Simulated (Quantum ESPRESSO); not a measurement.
## Collinear magnetic orders of SrFe2As2 with Quantum ESPRESSO

A self-consistent run ends on one state, which hangs on the start. Several orders of SrFe2As2 are started in Quantum ESPRESSO and their energies compared.

Program: Quantum ESPRESSO 7.5. Level of theory: PBE; plane waves with GBRV 1.5 PBE potentials, no spin-orbit coupling. Results are calculated unless marked as measured.

## 1. The starting structure

Symmetry: I4/mmm, No. 139, tetragonal system. Conventional cell: a = 3.924 Å, b = 3.924 Å, c = 12.364 Å, α = 90.00°, β = 90.00°, γ = 90.00°. Sr has 8 As at 3.27 Å and 8 Fe at 3.66 Å nearest. Nearest to Fe lie 4 As at 2.39 Å and 4 Fe at 2.77 Å and 4 Sr at 3.66 Å. Nearest to As lie 4 Fe at 2.39 Å and 4 Sr at 3.27 Å. Farther neighbours are not listed.

The cell comes from the Crystallography Open Database.

## 2. Start 1: ferro ++

The signs are those of the starting moments on the seeded atoms, the atoms that are given a moment.

Contents of pw.in:

```
&CONTROL
  calculation = 'scf'
  prefix = 'pwscf'
  outdir = './tmp'
  pseudo_dir = './pseudo'
  disk_io = 'nowf'
/
&SYSTEM
  ibrav = 0
  celldm(1) = 8
  nat = 5
  ntyp = 3
  ecutwfc = 40
  ecutrho = 280
  nbnd = 38
  occupations = 'smearing'
  smearing = 'fd'
  degauss = 0.00367493
  nspin = 2
  starting_magnetization(1) = 0
  starting_magnetization(2) = 0.175
  starting_magnetization(3) = 0
/
&ELECTRONS
  conv_thr = 1d-08
  electron_maxstep = 150
  mixing_beta = 0.3
/
ATOMIC_SPECIES
Sr     87.6200 sr_pbe_v1.uspp.F.UPF
Fe     55.8450 fe_pbe_v1.5.uspp.F.UPF
As     74.9216 as_pbe_v1.uspp.F.UPF
CELL_PARAMETERS alat
  -0.4634907644293    0.4634907644293    1.4603331059577
   0.4634907644293   -0.4634907644293    1.4603331059577
   0.4634907644293    0.4634907644293   -1.4603331059577
ATOMIC_POSITIONS crystal
Sr      0.0000000000    0.0000000000    0.0000000000
Fe      0.2500000000    0.7500000000    0.5000000000
Fe      0.7500000000    0.2500000000    0.5000000000
As      0.3600000000    0.3600000000    0.0000000000
As      0.6400000000    0.6400000000    0.0000000000
K_POINTS automatic
12 12 12 0 0 0
```

The run is started by

```bash
> OMP_NUM_THREADS=1 mpirun -n 4 pw.x -nk 4 -in pw.in > pw.out
```

What it wrote:

```text
Program PWSCF v.7.5 starts

     Message from routine setup:
     using ibrav=0 with symmetry is DISCOURAGED, use correct ibrav instead

     K-points division:     npool     =       4
     Subspace diagonalization in iterative solution of the eigenvalue problem:

     G-vector sticks info
     --------------------
     sticks:   dense  smooth     PW     G-vecs:    dense   smooth      PW
     Sum        2729    1555    561                50887    22011    4669

     Using Slab Decomposition

     bravais-lattice index     =            0
     lattice parameter (alat)  =       8.0000  a.u.
     unit-cell volume          =     642.4866 (a.u.)^3
     number of atoms/cell      =            5
     number of atomic types    =            3
     number of electrons       =        52.00
     number of Kohn-Sham states=           38
     kinetic-energy cutoff     =      40.0000  Ry
     charge density cutoff     =     280.0000  Ry
     scf convergence threshold =      1.0E-08
     mixing beta               =       0.3000
     number of iterations used =            8  plain     mixing
     Exchange-correlation= SLA  PW   PBE  PBE
                           (   1   4   3   4   0   0   0)

     celldm(1)=   8.000000  celldm(2)=   0.000000  celldm(3)=   0.000000
     celldm(4)=   0.000000  celldm(5)=   0.000000  celldm(6)=   0.000000

     crystal axes: (cart. coord. in units of alat)
               a(1) = (  -0.463491   0.463491   1.460333 )
               a(2) = (   0.463491  -0.463491   1.460333 )
               a(3) = (   0.463491   0.463491  -1.460333 )

     reciprocal axes: (cart. coord. in units 2 pi/alat)
               b(1) = ( -0.000000  1.078770  0.342388 )
               b(2) = (  1.078770 -0.000000  0.342388 )
               b(3) = (  1.078770  1.078770  0.000000 )

     PseudoPot. # 1 for Sr read from file:
     sr_pbe_v1.uspp.F.UPF
     Pseudo is Ultrasoft + core correction, Zval = 10.0
     Generated by new atomic code, or converted to UPF format
     Using radial grid of  883 points,  6 beta functions with:
                l(1) =   0
                l(2) =   0
                l(3) =   1
                l(4) =   1
                l(5) =   2
                l(6) =   2
     Q(r) pseudized with  6 coefficients,  rinner =    1.400   1.400   1.400
                                                       1.400   1.400

     PseudoPot. # 2 for Fe read from file:
     fe_pbe_v1.5.uspp.F.UPF
     Pseudo is Ultrasoft + core correction, Zval = 16.0
     Generated by new atomic code, or converted to UPF format
     Using radial grid of  861 points,  6 beta functions with:
                l(1) =   0
                l(2) =   0
                l(3) =   1
                l(4) =   1
                l(5) =   2
                l(6) =   2
     Q(r) pseudized with  8 coefficients,  rinner =    1.000   1.000   1.000
                                                       1.000   1.000

     PseudoPot. # 3 for As read from file:
     as_pbe_v1.uspp.F.UPF
     Pseudo is Ultrasoft + core correction, Zval =  5.0
     Generated by new atomic code, or converted to UPF format
     Using radial grid of  875 points,  6 beta functions with:
                l(1) =   0
                l(2) =   0
                l(3) =   1
                l(4) =   1
                l(5) =   2
                l(6) =   2
     Q(r) pseudized with  8 coefficients,  rinner =    1.300   1.300   1.300
                                                       1.300   1.300

     atomic species   valence    mass     pseudopotential
     Sr               10.00    87.62000     Sr( 1.00)
     Fe               16.00    55.84500     Fe( 1.00)
     As                5.00    74.92160     As( 1.00)

     Starting magnetic structure
     atomic species   magnetization
     Sr              0.000
     Fe              0.175
     As              0.000

     16 Sym. Ops., with inversion, found

   Cartesian axes

     site n.     atom                  positions (alat units)
         1        Sr     tau(   1) = (   0.0000000   0.0000000   0.0000000  )
         2        Fe     tau(   2) = (   0.4634908   0.0000000   0.7301666  )
         3        Fe     tau(   3) = (   0.0000000   0.4634908   0.7301666  )
         4        As     tau(   4) = (  -0.0000000  -0.0000000   1.0514398  )
         5        As     tau(   5) = (  -0.0000000  -0.0000000   1.8692264  )

     number of k points=   163  Fermi-Dirac smearing, width (Ry)=  0.0037

     Number of k-points >= 100: set verbosity='high' to print them.

     Dense  grid:    50887 G-vectors     FFT dimensions: (  72,  72,  72)

     Smooth grid:    22011 G-vectors     FFT dimensions: (  54,  54,  54)

     Check: negative core charge=   -0.000016
     Generating pointlists ...
     new r_m :   0.3187 (alat units)  2.5494 (a.u.) for type    1
     new r_m :   0.2326 (alat units)  1.8610 (a.u.) for type    2
     new r_m :   0.2326 (alat units)  1.8610 (a.u.) for type    3

     Initial potential from superposition of free atoms

     starting charge      49.9658, renormalised to      52.0000

     negative rho (up, down):  3.324E-02 3.324E-02
     Starting wfcs are   47 randomized atomic wfcs

     Self-consistent Calculation

     iteration #  1     ecut=    40.00 Ry     beta= 0.30
     Davidson diagonalization with overlap
     ethr =  1.00E-02,  avg # of iterations =  3.2

     negative rho (up, down):  3.252E-02 3.253E-02

     total energy              =    -651.43866832 Ry
     estimated scf accuracy    <       1.24627678 Ry

     total magnetization       =     3.73 Bohr mag/cell
     absolute magnetization    =     4.12 Bohr mag/cell

     iteration #  2     ecut=    40.00 Ry     beta= 0.30
     Davidson diagonalization with overlap
     ethr =  2.40E-03,  avg # of iterations =  2.1

     negative rho (up, down):  3.239E-02 3.239E-02

     total energy              =    -651.44694744 Ry
     estimated scf accuracy    <       0.50179283 Ry

     total magnetization       =     4.73 Bohr mag/cell
     absolute magnetization    =     5.00 Bohr mag/cell

     iteration #  3     ecut=    40.00 Ry     beta= 0.30
     Davidson diagonalization with overlap
     ethr =  9.65E-04,  avg # of iterations =  2.1

     negative rho (up, down):  3.234E-02 3.234E-02

     total energy              =    -651.48617034 Ry
     estimated scf accuracy    <       0.74208624 Ry

     total magnetization       =     3.26 Bohr mag/cell
     absolute magnetization    =     3.84 Bohr mag/cell

     [... further iterations left out ...]

     iteration # 12     ecut=    40.00 Ry     beta= 0.30
     Davidson diagonalization with overlap
     ethr =  1.89E-08,  avg # of iterations =  3.2

     negative rho (up, down):  3.301E-02 3.302E-02

     total energy              =    -651.55288780 Ry
     estimated scf accuracy    <       0.00000225 Ry

     total magnetization       =     4.02 Bohr mag/cell
     absolute magnetization    =     4.46 Bohr mag/cell

     iteration # 13     ecut=    40.00 Ry     beta= 0.30
     Davidson diagonalization with overlap
     ethr =  4.32E-09,  avg # of iterations =  3.8

     negative rho (up, down):  3.300E-02 3.301E-02

     total energy              =    -651.55288823 Ry
     estimated scf accuracy    <       0.00000059 Ry

     total magnetization       =     4.01 Bohr mag/cell
     absolute magnetization    =     4.44 Bohr mag/cell

     iteration # 14     ecut=    40.00 Ry     beta= 0.30
     Davidson diagonalization with overlap
     ethr =  1.13E-09,  avg # of iterations =  3.9

     negative rho (up, down):  3.300E-02 3.301E-02

     total energy              =    -651.55289096 Ry
     estimated scf accuracy    <       0.00000018 Ry

     total magnetization       =     4.00 Bohr mag/cell
     absolute magnetization    =     4.43 Bohr mag/cell

     iteration # 15     ecut=    40.00 Ry     beta= 0.30
     Davidson diagonalization with overlap
     ethr =  3.40E-10,  avg # of iterations =  2.2

     negative rho (up, down):  3.300E-02 3.301E-02

     Magnetic moment per site  (integrated on atomic sphere of radius R)
     atom   1 (R=0.319)  charge=  8.2609  magn=  0.0149
     atom   2 (R=0.233)  charge= 14.2212  magn=  1.9943
     atom   3 (R=0.233)  charge= 14.2212  magn=  1.9943
     atom   4 (R=0.233)  charge=  2.5946  magn= -0.0494
     atom   5 (R=0.233)  charge=  2.5946  magn= -0.0494

     End of self-consistent calculation

     Number of k-points >= 100: set verbosity='high' to print the bands.

     the Fermi energy is    11.0750 ev

!    total energy              =    -651.55289104 Ry
     estimated scf accuracy    <          9.2E-09 Ry
     smearing contrib. (-TS)   =      -0.00333963 Ry
     internal energy E=F+TS    =    -651.54955141 Ry

     The total energy is F=E-TS. E is the sum of the following terms:
     one-electron contribution =    -458.01049209 Ry
     hartree contribution      =     249.82307315 Ry
     xc contribution           =    -140.06598794 Ry
     ewald contribution        =    -303.29614453 Ry

     total magnetization       =     4.00 Bohr mag/cell
     absolute magnetization    =     4.43 Bohr mag/cell

     convergence has been achieved in  15 iterations

=------------------------------------------------------------------------------=
   JOB DONE.
=------------------------------------------------------------------------------=
```

The job ended after 7.1 min (4 MPI ranks of Intel Xeon 6975P-C (Granite Rapids), shared host; peak memory 1.2 GiB).

Spin moment in the atom's sphere by atom:

| atom | spin moment in the atom's sphere (μB) |
| --- | --- |
| Sr1 | 0.01 |
| Fe2 | 1.99 |
| Fe3 | 1.99 |
| As4 | -0.05 |
| As5 | -0.05 |

Numbers from this step:

| Property | Result |
| --- | --- |
| smearing term TS | 0.04544 eV |
| magnetization | 3.998 μB |
| absolute magnetization | 4.429 μB |
| final state | ferromagnetic |

Spin density in the ac plane of the conventional cell at fractional y = 0.000, with atoms of Sr and Fe and As within 0.2 Å of it.

Values in e/Å³, 24 rows by 14 columns, each cell a mean:
```
0.0 0.0 0.0 0.0 0.0 0.0 0.0 0.0 0.0 0.0 0.0 0.0 0.0 0.0
0.0 0.0 0.0 0.0 0.0 0.0 0.0 0.0 0.0 0.0 0.0 0.0 0.0 0.0
0.0 0.0 0.0 0.0 0.0 0.0 0.0 0.0 0.0 0.0 0.0 0.0 0.0 0.0
0.0 0.0 0.0 0.0 0.0 0.0 0.0 0.0 0.0 0.0 0.0 0.0 0.0 0.0
0.0 0.0 0.0 0.0 0.1 0.2 0.3 0.3 0.3 0.1 0.0 0.0 0.0 0.0
0.0 0.0 0.0 0.0 0.2 1.0 2.7 3.1 2.0 0.5 0.1 0.0 0.0 0.0
0.0 0.0 0.0 0.0 0.2 0.7 1.8 2.0 1.3 0.4 0.1 0.0 0.0 0.0
0.0 0.0 0.0 0.0 0.0 0.1 0.1 0.1 0.1 0.1 0.0 0.0 0.0 0.0
0.0 0.0 0.0 0.0 0.0 0.0 0.0 0.0 0.0 0.0 0.0 0.0 0.0 0.0
0.0 0.0 0.0 0.0 0.0 0.0 0.0 0.0 0.0 0.0 0.0 0.0 0.0 0.0
0.0 0.0 0.0 0.0 0.0 0.0 0.0 0.0 0.0 0.0 0.0 0.0 0.0 0.0
0.0 0.0 0.0 0.0 0.0 0.0 0.0 0.0 0.0 0.0 0.0 0.0 0.0 0.0
0.0 0.0 0.0 0.0 0.0 0.0 0.0 0.0 0.0 0.0 0.0 0.0 0.0 0.0
0.0 0.0 0.0 0.0 0.0 0.0 0.0 0.0 0.0 0.0 0.0 0.0 0.0 0.0
0.0 0.0 0.0 0.0 0.0 0.0 0.0 0.0 0.0 0.0 0.0 0.0 0.0 0.0
0.0 0.0 0.0 0.0 0.0 0.0 0.0 0.0 0.0 0.0 0.0 0.0 0.0 0.0
0.0 0.0 0.0 0.0 0.1 0.2 0.3 0.3 0.3 0.1 0.0 0.0 0.0 0.0
0.0 0.0 0.0 0.0 0.2 1.0 2.7 3.1 2.0 0.5 0.1 0.0 0.0 0.0
0.0 0.0 0.0 0.0 0.2 0.7 1.7 1.9 1.3 0.4 0.1 0.0 0.0 0.0
0.0 0.0 0.0 0.0 0.0 0.1 0.1 0.1 0.1 0.1 0.0 0.0 0.0 0.0
0.0 0.0 0.0 0.0 0.0 0.0 0.0 0.0 0.0 0.0 0.0 0.0 0.0 0.0
0.0 0.0 0.0 0.0 0.0 0.0 0.0 0.0 0.0 0.0 0.0 0.0 0.0 0.0
0.0 0.0 0.0 0.0 0.0 0.0 0.0 0.0 0.0 0.0 0.0 0.0 0.0 0.0
0.0 0.0 0.0 0.0 0.0 0.0 0.0 0.0 0.0 0.0 0.0 0.0 0.0 0.0
```
Columns run along a (3.9 Å), rows up along c (12.4 Å), edges of the conventional cell, whose origin can differ from the input's. Atoms in or near the plane, at fractional coordinates: Sr at (0.00, 0.00), Fe at (0.50, 0.25), Fe at (0.50, 0.75), As at (0.00, 0.36), As at (0.00, 0.64).

Valence density in the ac plane of the conventional cell at fractional y = 0.000, with atoms of Sr and Fe and As within 0.2 Å of it. It is the smooth field of the valence electrons, not physical close to the nuclei.

Values in e/Å³, 24 rows by 14 columns, each cell a mean:
```
 1  2  2  1  0  0  0  0  0  0  0  1  2  2
 1  1  1  0  0  0  0  0  0  0  0  0  1  1
 0  0  0  0  0  0  0  0  0  0  0  0  0  0
 0  0  0  0  0  0  0  0  0  0  0  0  0  0
 0  0  0  0  0  1  3  4  2  1  0  0  0  0
 0  0  0  0  1  6 18 20 14  3  1  0  0  0
 0  0  0  0  1  4 13 16  9  2  1  0  0  0
 0  0  1  1  0  1  1  1  1  0  0  1  1  0
 2  0  0  1  0  0  0  0  0  0  0  1  0  1
 0  0  1  0  0  0  0  0  0  0  0  0  1  0
 0  0  0  0  0  0  0  0  0  0  0  0  0  0
 0  0  0  0  0  0  0  0  0  0  0  0  0  0
 0  0  0  0  0  0  0  0  0  0  0  0  0  0
 0  0  0  0  0  0  0  0  0  0  0  0  0  0
 1  0  1  0  0  0  0  0  0  0  0  1  0  0
 2  0  0  1  0  0  0  0  0  0  0  1  0  1
 0  0  1  0  1  1  3  4  2  1  0  1  1  0
 0  0  0  0  1  6 18 20 14  3  1  0  0  0
 0  0  0  0  1  4 13 16  9  2  0  0  0  0
 0  0  0  0  0  0  1  1  1  0  0  0  0  0
 0  0  0  0  0  0  0  0  0  0  0  0  0  0
 0  0  0  0  0  0  0  0  0  0  0  0  0  0
 2  2  1  0  0  0  0  0  0  0  0  1  1  2
 0  2  2  1  0  0  0  0  0  0  0  1  3  1
```
Columns run along a (3.9 Å), rows up along c (12.4 Å), edges of the conventional cell, whose origin can differ from the input's. Atoms in or near the plane, at fractional coordinates: Sr at (0.00, 0.00), Fe at (0.50, 0.25), Fe at (0.50, 0.75), As at (0.00, 0.36), As at (0.00, 0.64).

[end of part 1 of 2]

[Logs and program files are shortened in this print: banners, set-up blocks, solver, clock and traceback lines can be left out without a mark of their own.]

[Logs are printed without paths, hosts, clocks, repeated set-up lines and the standing remarks that a program may print on its own settings, such as how far it seeks lower states.]

[Hosts, paths, dates, database ids (printed as entryN), source tags and the programs' standing remarks are cut or masked in the printed files.]

[Where a cell is said to come from a database of computed structures, the database is the Materials Project.]
